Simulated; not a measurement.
# NaFeN (P6_3mc): G0W0 against the exchange fraction of its start

Wanted: the sensitivity of G0W0 for NaFeN (P6_3mc) to the exact-exchange fraction.

Main program and level: unnamed code; G0W0 on a series of starts, plane waves, PAW.

This is a report of a sequence of runs, with most program output left out.

In doubt: one-shot GW on d or f shells is unsure, so the values of those runs are not to be relied on.

**1. The structure**

It takes space group P6_3mc (No. 186, hexagonal). The conventional cell has a = 2.979 Å, b = 2.979 Å, c = 9.678 Å, α = 90.00°, β = 90.00°, γ = 120.00°. Nearest to Na lie 4 N at 2.55 to 2.95 Å and 3 Fe at 2.91 Å and 6 Na at 2.98 Å. Nearest to Fe lie 3 N at 1.78 Å. Nearest to N lie 3 Fe at 1.78 Å and 4 Na at 2.55 to 2.95 Å. Farther neighbours and most contacts between anions are not listed.

As a file:

```
Na Fe N
1.0
     2.97920    0.00000    0.00000
    -1.48960    2.58006    0.00000
     0.00000    0.00000    9.67759
Na Fe N
2 2 2
Direct
  0.66667 0.33333 0.76069
  0.33333 0.66667 0.26069
  0.00000 0.00000 0.51817
  0.00000 0.00000 0.01817
  0.33333 0.66667 0.56578
  0.66667 0.33333 0.06578
```

The cell and positions are those that the Materials Project relaxed with its own functionals (PBE, PBE+U or r2SCAN), kept fixed.

**2. Start PBE**

Now the one-shot GW correction: screening in the RPA, then the self-energy of the levels asked for. This step takes PAW set soft_1 files.

This step: G0W0 on PBE, plane waves, PAW; PAW set soft_1.

File input.yaml:

```yaml
crystal:
  lattice:
    - [2.9791986867, 0.0, 0.0]
    - [-1.4895993434, 2.5800617456, 0.0]
    - [0.0, 0.0, 9.67759076]
  atoms:
    - { symbol: Na, position: [0.66666667, 0.33333333, 0.76069016] }
    - { symbol: Na, position: [0.33333333, 0.66666667, 0.26069016] }
    - { symbol: Fe, position: [0.0, 0.0, 0.51816637] }
    - { symbol: Fe, position: [0.0, 0.0, 0.01816637] }
    - { symbol: "N", position: [0.33333333, 0.66666667, 0.56578347] }
    - { symbol: "N", position: [0.66666667, 0.33333333, 0.06578347] }
kpoints:
  mp_grid: { grid: [6, 6, 2] }
hamiltonian:
  xc: pbe
  pseudopotentials: { kind: paw, paw: { folder: soft_1 } }
scf:
  occupations: { method: fixed }
gw:
  n_empty_bands: 310
  ecut_chi: 150.0
  qp_bands: [v2, c2]
  qp_kpoints: band_edges
  screening: { model: contour_deformation }
```

Started as:

```sh
dft run input.yaml --threads 2 --pin off --max-ram 92160MiB --backend cuda --events-out ev --progress --plain --runs-dir out --devices 1 --max-vram 13GiB
```

It took 29 s on 1 × NVIDIA H100 80GB HBM3 (shared by 6 runs) with 2 threads of AMD EPYC 7R13 (Zen 3), shared host; peak memory 1.4 GiB; 42 s of CPU time.

This step gave:

```
bands summed                                 : 340
RPA ε∞ on this mesh (eigenvalues)            : 6.039, 33.60, 33.60
plane waves in the screening matrix          : 289
q-points in the mesh                         : 72
G0W0 gap on the mesh                         : 0.7010 eV
k of the valence top                         : 0.1667, 0.1667, 0
k of the conduction bottom                   : 0.3333, 0.3333, -0.5
starting gap on the mesh                     : 0.3366 eV
Z at the valence top                         : 0.6311
Z at the conduction bottom                   : 0.6168
least direct G0W0 gap on the computed points : 0.9845 eV
```

The gap on the mesh goes from 0.34 eV to 0.70 eV, a correction of +0.36 eV. Between the two edge states, bare exchange in place of the xc potential would open the gap by 6.35 eV, and correlation takes back 5.99 eV.

**3. Start PBE with 15 % screened exact exchange**

The share of exact exchange in the start is moved, to follow start and result together. These starts are built on PBE, whatever the semilocal base run was.

This step: G0W0 on PBE with a share 0.15 of screened exact exchange (omega 0.2078 1/A), plane waves, PAW; PAW set soft_1.

input.yaml, as its differences from that of step 2:

```diff
@@ -15,3 +15,6 @@
 hamiltonian:
-  xc: pbe
+  xc:
+    exchange: pbe
+    correlation: pbe
+    exx: { coeff: 0.15, omega: 0.2078 }
   pseudopotentials: { kind: paw, paw: { folder: soft_1 } }
```

Wall time 67 s (1 × NVIDIA H100 80GB HBM3 (shared by 6 runs) with 2 threads); peak memory 1.8 GiB; 92 s of CPU time.

This step gave:

- bands summed: 340
- RPA ε∞ on this mesh (eigenvalues): 5.071, 20.90, 20.90
- plane waves in the screening matrix: 289
- q-points in the mesh: 72
- G0W0 gap on the mesh: 0.9485 eV
- k of the valence top: 0.1667, 0.1667, 0
- k of the conduction bottom: 0.3333, 0.3333, -0.5
- starting gap on the mesh: 0.9235 eV
- Z at the valence top: 0.6673
- Z at the conduction bottom: 0.6497
- least direct G0W0 gap on the computed points: 1.345 eV

Against the run with 6×6×2 mesh, 310 empty bands, screening to 150 eV, PAW set soft_1 files on PBE, the gap moves by +0.25 eV, while the start moved by +0.59 eV.

**4. Start PBE with 20 % screened exact exchange**

This step: G0W0 on PBE with a share 0.2 of screened exact exchange (omega 0.2078 1/A), plane waves, PAW; PAW set soft_1.

input.yaml, as its differences from that of step 3:

```diff
@@ -18,3 +18,3 @@
     correlation: pbe
-    exx: { coeff: 0.15, omega: 0.2078 }
+    exx: { coeff: 0.2, omega: 0.2078 }
   pseudopotentials: { kind: paw, paw: { folder: soft_1 } }
```

Run time: 49 s. Hardware: 1 × NVIDIA H100 80GB HBM3 (shared by 6 runs) with 2 threads; peak memory 1.8 GiB; 63 s of CPU time.

This step gave:

| Property | Result |
| --- | --- |
| bands summed | 340 |
| RPA ε∞ on this mesh (eigenvalues) | 4.894, 19.77, 19.77 |
| plane waves in the screening matrix | 289 |
| G0W0 gap on the mesh | 1.047 eV |
| k of the valence top | 0.1667, 0.1667, 0 |
| k of the conduction bottom | 0, -0.5, 0 |
| starting gap on the mesh | 1.121 eV |
| least direct G0W0 gap on the computed points | 1.516 eV |

Against the run with 6×6×2 mesh, 310 empty bands, screening to 150 eV, PAW set soft_1 files on PBE with 15 % screened exact exchange, the gap moves by +0.10 eV, while the start moved by +0.20 eV.

**5. Start PBE with 40 % screened exact exchange**

This step: G0W0 on PBE with a share 0.4 of screened exact exchange (omega 0.2078 1/A), plane waves, PAW; PAW set soft_1.

input.yaml, as its differences from that of step 4:

```diff
@@ -18,3 +18,3 @@
     correlation: pbe
-    exx: { coeff: 0.2, omega: 0.2078 }
+    exx: { coeff: 0.4, omega: 0.2078 }
   pseudopotentials: { kind: paw, paw: { folder: soft_1 } }
```

Elapsed: 76 s, on 1 × NVIDIA H100 80GB HBM3 (shared by 6 runs) with 2 threads; peak memory 1.8 GiB.

This step gave:

```
bands summed                                 : 340
RPA ε∞ on this mesh (eigenvalues)            : 6.225, 41.87, 41.87
plane waves in the screening matrix          : 289
G0W0 gap on the mesh                         : 0.8714 eV
k of the valence top                         : 0.1667, 0.1667, 0
k of the conduction bottom                   : 0, -0.5, 0
starting gap on the mesh                     : 0.7220 eV
least direct G0W0 gap on the computed points : 1.056 eV
```

Against the run with 6×6×2 mesh, 310 empty bands, screening to 150 eV, PAW set soft_1 files on PBE with 20 % screened exact exchange, the gap moves by −0.18 eV, while the start moved by −0.40 eV.

**6. Start PBE with 50 % screened exact exchange**

This step: G0W0 on PBE with a share 0.5 of screened exact exchange (omega 0.2078 1/A), plane waves, PAW; PAW set soft_1.

input.yaml, as its differences from that of step 5:

```diff
@@ -18,3 +18,3 @@
     correlation: pbe
-    exx: { coeff: 0.4, omega: 0.2078 }
+    exx: { coeff: 0.5, omega: 0.2078 }
   pseudopotentials: { kind: paw, paw: { folder: soft_1 } }
```

Run time: 73 s. Hardware: 1 × NVIDIA H100 80GB HBM3 (shared by 6 runs) with 2 threads; peak memory 1.8 GiB; 94 s of CPU time.

This step gave:

| Property | Result |
| --- | --- |
| bands summed | 340 |
| RPA ε∞ on this mesh (eigenvalues) | 5.076, 14.26, 14.26 |
| plane waves in the screening matrix | 289 |
| G0W0 gap on the mesh | -0.7604 eV |
| k of the valence top | 0.3333, 0.3333, 0 |
| k of the conduction bottom | 0.3333, 0.3333, 0 |
| starting gap on the mesh | 0.9439 eV |
| least direct G0W0 gap on the computed points | -0.7604 eV |

Against the run with 6×6×2 mesh, 310 empty bands, screening to 150 eV, PAW set soft_1 files on PBE with 40 % screened exact exchange, the gap moves by −1.63 eV, while the start moved by +0.22 eV.

**7. Start PBE with 60 % screened exact exchange**

This step: G0W0 on PBE with a share 0.6 of screened exact exchange (omega 0.2078 1/A), plane waves, PAW; PAW set soft_1.

input.yaml, as its differences from that of step 6:

```diff
@@ -18,3 +18,3 @@
     correlation: pbe
-    exx: { coeff: 0.5, omega: 0.2078 }
+    exx: { coeff: 0.6, omega: 0.2078 }
   pseudopotentials: { kind: paw, paw: { folder: soft_1 } }
```

It took 71 s on 1 × NVIDIA H100 80GB HBM3 (shared by 6 runs) with 2 threads; peak memory 1.8 GiB.

This step gave:

* bands summed: 340
* RPA ε∞ on this mesh (eigenvalues): 3.864, 6.553, 6.553
* plane waves in the screening matrix: 289
* G0W0 gap on the mesh: -0.2074 eV
* k of the valence top: 0.3333, 0.3333, 0
* k of the conduction bottom: 0.3333, 0.3333, 0
* starting gap on the mesh: 1.917 eV
* least direct G0W0 gap on the computed points: -0.2074 eV

Against the run with 6×6×2 mesh, 310 empty bands, screening to 150 eV, PAW set soft_1 files on PBE with 50 % screened exact exchange, the gap moves by +0.55 eV, while the start moved by +0.97 eV.

**8. The series**

All with 6×6×2 mesh, 310 empty bands, screening to 150 eV, PAW set soft_1 files. The hybrids mix exact exchange into PBE, at short range alone; the row at zero is PBE. Times are wall times on 1 × NVIDIA H100 80GB HBM3 (shared by 6 runs) with 2 threads of AMD EPYC 7R13 (Zen 3), shared host, good to a factor of about two.

```
exact-exchange fraction  starting gap (eV)  G0W0 gap (eV)  shift (eV)  mean RPA ε∞  time
                      0               0.34           0.70       +0.36        24.42  29 s
                   0.15               0.92           0.95       +0.02        15.62  67 s
                    0.2               1.12           1.05       −0.07        14.81  49 s
                    0.4               0.72           0.87       +0.15        29.99  76 s
                    0.5               0.94          -0.76       −1.70        11.20  73 s
                    0.6               1.92          -0.21       −2.12         5.66  71 s
```

The parts of the quasiparticle energy at the two band edges (eV; QP = start + Σx + Σc − Vxc):

```
                                  run               edge  start      Σx     Σc     Vxc     Z     QP
                                  PBE        valence top   9.92  -27.52   2.26  -25.70  0.63  10.37
                                  PBE  conduction bottom  10.26  -24.82  -3.73  -29.35  0.62  11.07
PBE with 60 % screened exact exchange        valence top   8.66  -28.27   3.43  -26.50  0.74  10.32
PBE with 60 % screened exact exchange  conduction bottom  10.58  -12.64  -4.97  -17.14  0.77  10.11
```

For a hybrid start, Vxc holds its share of exact exchange.

**9. What came out**

| Quantity | Value |
| --- | --- |
| PBE | start 0.34 eV, G0W0 0.70 eV |
| PBE with 15 % screened exact exchange | start 0.92 eV, G0W0 0.95 eV |
| PBE with 20 % screened exact exchange | start 1.12 eV, G0W0 1.05 eV |
| PBE with 40 % screened exact exchange | start 0.72 eV, G0W0 0.87 eV |
| PBE with 50 % screened exact exchange | start 0.94 eV, G0W0 -0.76 eV |
| PBE with 60 % screened exact exchange | start 1.92 eV, G0W0 -0.21 eV |
| known limits | not at the basis limit; mesh may overstate the screening; no spin polarisation; d states lean on the start; coarse k mesh |

What this shows: From 0 to 0.6 the starting gap changes by +1.58 eV and the G0W0 gap by −0.91 eV, while the mean ε∞ goes from 24.42 to 5.66. Between PBE with 40 % screened exact exchange and PBE with 50 % screened exact exchange the G0W0 conduction edge passes to a state of another character (Σx -23.1 against -14.1 eV), so the series joins unlike states. Near the crossing the other state may lie outside the window of levels solved, and the gap is then an upper bound. Bands and cutoff are finite, so the gap is not at the basis limit. The miss can reach some tenths of an eV and take either sign; the mesh is an error of its own. The 6×6×2 mesh is coarse for this cell (its supercell is 18 Å along the shortest edge). The RPA ε∞ on it, from the PBE start, is 6.04 and 33.60; such meshes misread the long-range screening, most where the gap is narrow. For the PBE with 40 % screened exact exchange start: The RPA ε∞ on this mesh reaches over 25; with a narrow direct gap a coarse mesh can overstate it, and the correction is then too small. The runs have no spin polarisation. For a closed low-spin shell that is the natural state; where a d or f shell is open it is a constraint, and the gap is then not the crystal's own. With d states at the gap, one-shot GW leans hard on its start.

[Paths, hosts, dates, memory and timing lines, banners, echoed tables and standing remarks are left out of the program output.]

[Logs are printed without paths, hosts, clocks, repeated set-up lines and the standing remarks that a program may print on its own settings, such as how far it seeks lower states.]

[Runs of the session that timed out or met a known fault of the program may be left out.]

[Cells called generated may have been cut or substituted from an entry of the Crystallography Open Database or the Materials Project.]

[Hosts, paths, dates, database ids (printed as entryN), source tags and the programs' standing remarks are cut or masked in the printed files.]
